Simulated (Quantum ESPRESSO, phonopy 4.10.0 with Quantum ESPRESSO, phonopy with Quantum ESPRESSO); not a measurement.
# LiH (Fm-3m): linear response and finite displacements, part 4 of 4

Aim: phonons of LiH (Fm-3m) by perturbation theory and by displaced supercells.

Quantum ESPRESSO 7.5; DFT PBE, scalar-relativistic, plane waves, GBRV ultrasoft pseudopotentials.

So far. Step 9 (Zone-centre analysis): The rule moves no optical mode by more than 0.2 cm⁻¹. Step 12 (The LO-TO splitting (1 0 0)): The field moves one mode, from 584 to 1076 cm⁻¹; the others stay. The relaxed cell has a = 4.007 Å (conventional setting).

The database entry behind the starting cell differs from later determinations by our own check (the deuteride, about 0.2 % short), so it need not match the best structure at ambient conditions.

## 16. Force constants by phonopy

Forces over shifts give the constants, and symmetry fills in the rest; only wavevectors that fit the supercell are exact.

This step: DFT PBE, scalar-relativistic, plane waves, GBRV ultrasoft pseudopotentials (phonopy 4.10.0 with Quantum ESPRESSO 7.5).

Contents of phonons.py:

```python
import numpy as np
from ase.io import read
from phonopy import Phonopy
from phonopy.structure.atoms import PhonopyAtoms

cell = PhonopyAtoms(symbols=['Li', 'H'],
                    cell=[[-2.00360872, 0.0, 2.00360872], [0.0, 2.00360872, 2.00360872], [-2.00360872, 2.00360872, 0.0]],
                    scaled_positions=[[0.0, 0.0, 0.0], [0.5, 0.5, 0.5]])
ph = Phonopy(cell, supercell_matrix=np.diag([2, 2, 2]), primitive_matrix=np.eye(3))
ph.generate_displacements(distance=0.02)
n = len(ph.supercells_with_displacements)
print('displaced supercells:', n, 'of', len(ph.supercell), 'atoms')
forces = np.array([read(f'disp-{i + 1:03d}.out', format='espresso-out').get_forces() for i in range(n)])
ph.forces = forces - forces.mean(axis=1, keepdims=True)
ph.produce_force_constants()
ph.symmetrize_force_constants()
ph.run_mesh([2, 2, 2], is_gamma_center=True)
for q, w, f in zip(ph.mesh.qpoints, ph.mesh.weights, ph.mesh.frequencies):
    print('q', np.round(q, 4), 'weight', w, 'THz', np.round(f, 3))
ph.run_mesh([15, 15, 15], is_gamma_center=True)
ph.run_thermal_properties(temperatures=[100, 300, 600, 900], cutoff_frequency=0.05)
for t, F, S, C in zip(*ph.thermal_properties.thermal_properties):
    print(f'T {t:.0f} K  F {F:.3f} kJ/mol  S {S:.3f} J/K/mol  Cv {C:.3f} J/K/mol')
```

Started as:

```console
> python phonons.py
```

The log of the run:

```text
displaced supercells: 2 of 16 atoms
q [0. 0. 0.] weight 1 THz [-0.     0.     0.    17.509 17.509 17.509]
q [-0.5  0.   0. ] weight 4 THz [ 8.155  8.155 15.609 23.079 23.079 31.915]
q [-0.5 -0.5  0. ] weight 3 THz [ 9.403  9.403 12.403 24.556 24.556 30.933]
T 100 K  F 21.116 kJ/mol  S 1.930 J/K/mol  Cv 5.792 J/K/mol
T 300 K  F 19.100 kJ/mol  S 19.149 J/K/mol  Cv 27.665 J/K/mol
T 600 K  F 9.517 kJ/mol  S 43.526 J/K/mol  Cv 41.456 J/K/mol
T 900 K  F -6.342 kJ/mol  S 61.294 J/K/mol  Cv 45.751 J/K/mol
```

Numbers from this step:

| Item | Value |
| --- | --- |
| lowest frequency on the path | 0 cm⁻¹ |
| highest optical zone-centre mode (no LO-TO term) | 584.0 cm⁻¹ |
| lowest optical zone-centre mode | 584.0 cm⁻¹ |
| lowest mode on the q mesh (acoustic ones at the zone centre apart) | 272.0 cm⁻¹ |

No LO-TO term; unit eigenvectors of the mass-weighted matrix. Modes at Γ, with each element's share of the kinetic energy:

| mode | frequency (cm⁻¹) | symmetry | Li % | H % |
| --- | --- | --- | --- | --- |
| 1 | 0.0 | T1u | 87 | 13 |
| 2 | 0.0 | T1u | 87 | 13 |
| 3 | 0.0 | T1u | 87 | 13 |
| 4 | 584.1 | T1u | 13 | 87 |
| 5 | 584.1 | T1u | 13 | 87 |
| 6 | 584.1 | T1u | 13 | 87 |

Frequencies (cm⁻¹) at each irreducible wavevector; negative means imaginary. Frequencies by wavevector:

| q (fractions) | star | mode 1 | mode 2 | mode 3 | mode 4 | mode 5 | mode 6 |
| --- | --- | --- | --- | --- | --- | --- | --- |
| 0 0 0 | 1 | 0 | 0 | 0 | 584 | 584 | 584 |
| -0.5 0 0 | 4 | 272 | 272 | 520.6 | 769.8 | 769.8 | 1065 |
| -0.5 -0.5 0 | 3 | 313.6 | 313.6 | 413.7 | 819.1 | 819.1 | 1032 |

Phonopy, LO-TO term from ph.x's tensors. Phonon branches along the path, in cm⁻¹:

| point | branch 1 | branch 2 | branch 3 | branch 4 | branch 5 | branch 6 |
| --- | --- | --- | --- | --- | --- | --- |
| Γ | 0 | 0 | 0 | 584 | 584 | 1076 |
| halfway | 258 | 258 | 344 | 713 | 713 | 1051 |
| X | 314 | 314 | 414 | 819 | 819 | 1032 |
| halfway | 309 | 338 | 410 | 819 | 843 | 1016 |
| U | 296 | 388 | 399 | 815 | 902 | 972 |
| jump to K | 296 | 388 | 399 | 815 | 902 | 972 |
| halfway | 224 | 289 | 387 | 708 | 743 | 1050 |
| Γ | 0 | 0 | 0 | 584 | 584 | 1076 |
| halfway | 213 | 213 | 364 | 677 | 677 | 1072 |
| L | 272 | 272 | 521 | 770 | 770 | 1065 |
| halfway | 286 | 330 | 467 | 798 | 856 | 1005 |
| W | 339 | 380 | 380 | 846 | 928 | 928 |
| halfway | 326 | 337 | 406 | 832 | 852 | 1002 |
| X | 314 | 314 | 414 | 819 | 819 | 1032 |

The phonon branches as a text plot (rows in cm⁻¹):

```
   1054 |*************         **********************
   1009 |             ***    **                      **      ****
    964 |                ****                          **   *
    919 |                 ***                           ****
    874 |               **   *                        **    **
    829 |           ********  *                      * **********
    785 |        ***        ** *                 ******
    740 |       *             ***             ***
    695 |     **                **          **
    650 |    *                    **      **
    605 |****                      *******
    560 |
    516 |                                       *****
    471 |                                      *     **
    426 |         ******* ******             **        **     ***
    381 |       **       *****  *           *           ******
    336 |      *      ***     ** *                   *** ********
    291 |     * *************   * *        *     ********
    247 |    ***             *** * *      *  ****
    202 |   **                  ***      * **
    157 |  **                     ***     *
    112 |  *                        *   **
     67 | *                          ** *
     22 |*                             *
         Γ           X  U|K            Γ         L        W     X
```

Phonopy on the run's constants, 21x21x21 mesh, Gaussian sigma 8.1 cm-1. Table of phonon density of states by wavenumber; read off at these points; values in 1/cm⁻¹/cell:

| wavenumber (cm⁻¹) | H | Li |
| --- | --- | --- |
| 0.0 | 0 | 1.0e-5 |
| 25.0 | 0 | 0 |
| 50.0 | 1.0e-5 | 8.9e-5 |
| 75.0 | 2.0e-5 | 1.5e-4 |
| 100.0 | 4.0e-5 | 3.3e-4 |
| 125.0 | 6.0e-5 | 5.5e-4 |
| 150.0 | 7.5e-5 | 8.6e-4 |
| 175.0 | 1.2e-4 | 0.00167 |
| 200.0 | 1.4e-4 | 0.00257 |
| 225.0 | 1.3e-4 | 0.00415 |
| 250.0 | 1.6e-4 | 0.00856 |
| 275.0 | 1.5e-4 | 0.0186 |
| 288.0 | 1.6e-4 | 0.0202 |
| 300.0 | 1.5e-4 | 0.0192 |
| 325.0 | 1.1e-4 | 0.0130 |
| 350.0 | 9.0e-5 | 0.00898 |
| 375.0 | 1.1e-4 | 0.00637 |
| 400.0 | 1.5e-4 | 0.00859 |
| 415.8 | 1.8e-4 | 0.0133 |
| 425.0 | 1.6e-4 | 0.0113 |
| 450.0 | 8.3e-5 | 0.00648 |
| 475.0 | 3.6e-5 | 0.00389 |
| 500.0 | 1.1e-5 | 0.00215 |
| 525.0 | 0 | 2.9e-4 |
| 550.0 | 0 | 0 |
| 575.0 | 5.5e-5 | 4.4e-6 |
| 600.0 | 7.2e-4 | 7.9e-5 |
| 625.0 | 0.00135 | 1.1e-4 |
| 650.0 | 0.00193 | 1.1e-4 |
| 675.0 | 0.00264 | 1.1e-4 |
| 700.0 | 0.00352 | 9.9e-5 |
| 725.0 | 0.0051 | 8.8e-5 |
| 750.0 | 0.00783 | 7.9e-5 |
| 775.0 | 0.0129 | 6.0e-5 |
| 800.0 | 0.0146 | 5.0e-5 |
| 813.1 | 0.0156 | 5.0e-5 |
| 825.0 | 0.0122 | 3.3e-5 |
| 850.0 | 0.00585 | 1.0e-5 |
| 875.0 | 0.00473 | 2.8e-6 |
| 900.0 | 0.00359 | 0 |
| 925.0 | 0.00151 | 0 |
| 950.0 | 0.00219 | 0 |
| 975.0 | 0.00475 | 1.0e-5 |
| 1000.0 | 0.00737 | 4.3e-5 |
| 1025.0 | 0.0104 | 1.4e-4 |
| 1033.1 | 0.0107 | 2.1e-4 |
| 1050.0 | 0.0102 | 3.9e-4 |
| 1075.0 | 0.00398 | 3.5e-4 |
| 1100.0 | 1.2e-5 | 0 |

The path and the densities of states were interpolated afterwards from the same force constants, with ph.x's ε∞ and Born charges for the LO-TO term.

## 17. Side by side: QE ph.x and QE displaced cells

Numbers from this step:

| Item | Value |
| --- | --- |
| root-mean-square difference | 0.07 cm⁻¹ |
| largest difference | 0.12 cm⁻¹ |
| root-mean-square difference on the path | 0.1 cm⁻¹ |
| largest difference on the path | 0.3 cm⁻¹ |

The 12 of 15 modes that differ most. Frequencies side by side:

| q (reciprocal lattice) | mode | QE ph.x (cm⁻¹) | QE displaced cells (cm⁻¹) |
| --- | --- | --- | --- |
| 0 0 0 | 4 | 584 | 584 |
| 0 0 0 | 5 | 584 | 584 |
| 0 0 0 | 6 | 584 | 584 |
| 0 0 -0.5 | 1 | 271.9 | 272 |
| 0 0 -0.5 | 2 | 271.9 | 272 |
| 0 0 -0.5 | 4 | 769.8 | 769.8 |
| 0 0 -0.5 | 5 | 769.8 | 769.8 |
| 0 -0.5 -0.5 | 1 | 313.6 | 313.6 |
| 0 -0.5 -0.5 | 3 | 413.6 | 413.7 |
| 0 -0.5 -0.5 | 4 | 819 | 819.1 |
| 0 -0.5 -0.5 | 5 | 819 | 819.1 |
| 0 -0.5 -0.5 | 6 | 1032 | 1032 |

The two runs side by side. Further quantities:

| quantity | QE ph.x | QE displaced cells |
| --- | --- | --- |
| CPU time (s, shared host) | 45 | 55 |

The interpolated bands of the two lie on top of each other.

At the solved wavevectors the largest difference (acoustic modes at Γ apart) is 0.01 % of the highest mode.

## 18. Results

```json
{"space group after relaxation": "Fm-3m", "volume per atom": "8.04 Å³", "gap on the k-mesh": "2.98 eV", "highest optical zone-centre mode (no LO-TO term)": "583.8 cm⁻¹", "highest mode moved by the LO-TO term": "1076 cm⁻¹", "mean high-frequency dielectric constant": "4.46", "largest Born charge in size (third of the trace)": "1.03 e", "mean static dielectric constant": "15.1", "q mesh": "2×2×2", "lowest mode on the q mesh (acoustic ones at the zone centre apart)": "271.9 cm⁻¹", "imaginary modes on the q mesh": "none"}
```

QE ph.x and QE displaced cells agree to 0.12 cm⁻¹ (0.01 % of the highest mode compared) on all solved modes but the acoustic ones at Γ, without the LO-TO term. LiH (Fm-3m) is dynamically stable on the 2×2×2 mesh; its spectrum reaches 1076 cm⁻¹. At the PBE level the optical modes of LiH (Fm-3m) at the zone centre (no LO-TO term) lie at 584 cm⁻¹. Along the directions run, the highest mode that the macroscopic field moves lies at 1076 cm⁻¹. Lattice motion raises the mean dielectric constant from 4.456 to 15.13. The Lyddane-Sachs-Teller relation holds: (ωLO/ωTO)² is 3.40 and ε₀/ε∞ is 3.40. These are harmonic frequencies at zero temperature: anharmonic shifts and linewidths and thermal expansion are left out. The q mesh stands for a supercell only 5.7 Å across, so branches between the solved wavevectors are rough.

Measured cost of this study's runs, whether or not they are used above (PBE, LiH), on shared hosts:

| program | run | atoms | k-mesh | cutoff | q-mesh | supercell | hardware | runs | wall time |
| --- | --- | --- | --- | --- | --- | --- | --- | --- | --- |
| Quantum ESPRESSO's pw.x | SCF | 2 | 8×8×8 | 45 Ry | – | – | 2 MPI ranks of Intel Xeon Platinum 8375C at 2.90GHz (Ice Lake) | 2 | 1.7 to 1.8 s each |
| Quantum ESPRESSO's pw.x | cell relaxation | 2 | 8×8×8 | 54 Ry | – | – | 2 MPI ranks of Intel Xeon Platinum 8375C at 2.90GHz (Ice Lake) | 1 | 4.4 s |
| Quantum ESPRESSO's ph.x | phonons by linear response | 2 | 8×8×8 | 45 Ry | 2×2×2 | – | 2 MPI ranks of Intel Xeon Platinum 8375C at 2.90GHz (Ice Lake) | 1 | 21 s |
| Quantum ESPRESSO's q2r.x | real-space force constants | 2 | 8×8×8 | 45 Ry | 2×2×2 | – | 1 thread of Intel Xeon Platinum 8375C at 2.90GHz (Ice Lake) | 1 | 0.63 s |
| Quantum ESPRESSO's matdyn.x | phonon dispersion | 2 | 8×8×8 | 45 Ry | 2×2×2 | – | 1 thread of Intel Xeon Platinum 8375C at 2.90GHz (Ice Lake) | 3 | 0.59 to 0.6 s each |
| Quantum ESPRESSO's matdyn.x | phonon density of states | 2 | 8×8×8 | 45 Ry | 2×2×2 | – | 1 thread of Intel Xeon Platinum 8375C at 2.90GHz (Ice Lake) | 1 | 17 s |
| Quantum ESPRESSO's dynmat.x | zone-centre modes, IR and Raman | 2 | 8×8×8 | 45 Ry | – | – | 1 thread of Intel Xeon Platinum 8375C at 2.90GHz (Ice Lake) | 4 | 0.58 to 0.59 s each |
| Quantum ESPRESSO's pw.x | SCF | 16 in the unit cell | 4×4×4 | 45 Ry | – | 2×2×2 | 1 thread of Intel Xeon Platinum 8375C at 2.90GHz (Ice Lake) | 2 | 25 to 30 s each |

Each time is that of one step. Some steps read the files of earlier runs, which need not all be listed here.

[Host names and launcher messages were left out of these logs when they were recorded.]

[Logs are printed without paths, hosts, clocks, repeated set-up lines and the standing remarks that a program may print on its own settings, such as how far it seeks lower states.]

[Hosts, paths, dates, database ids (printed as entryN), source tags and the programs' standing remarks are cut or masked in the printed files.]
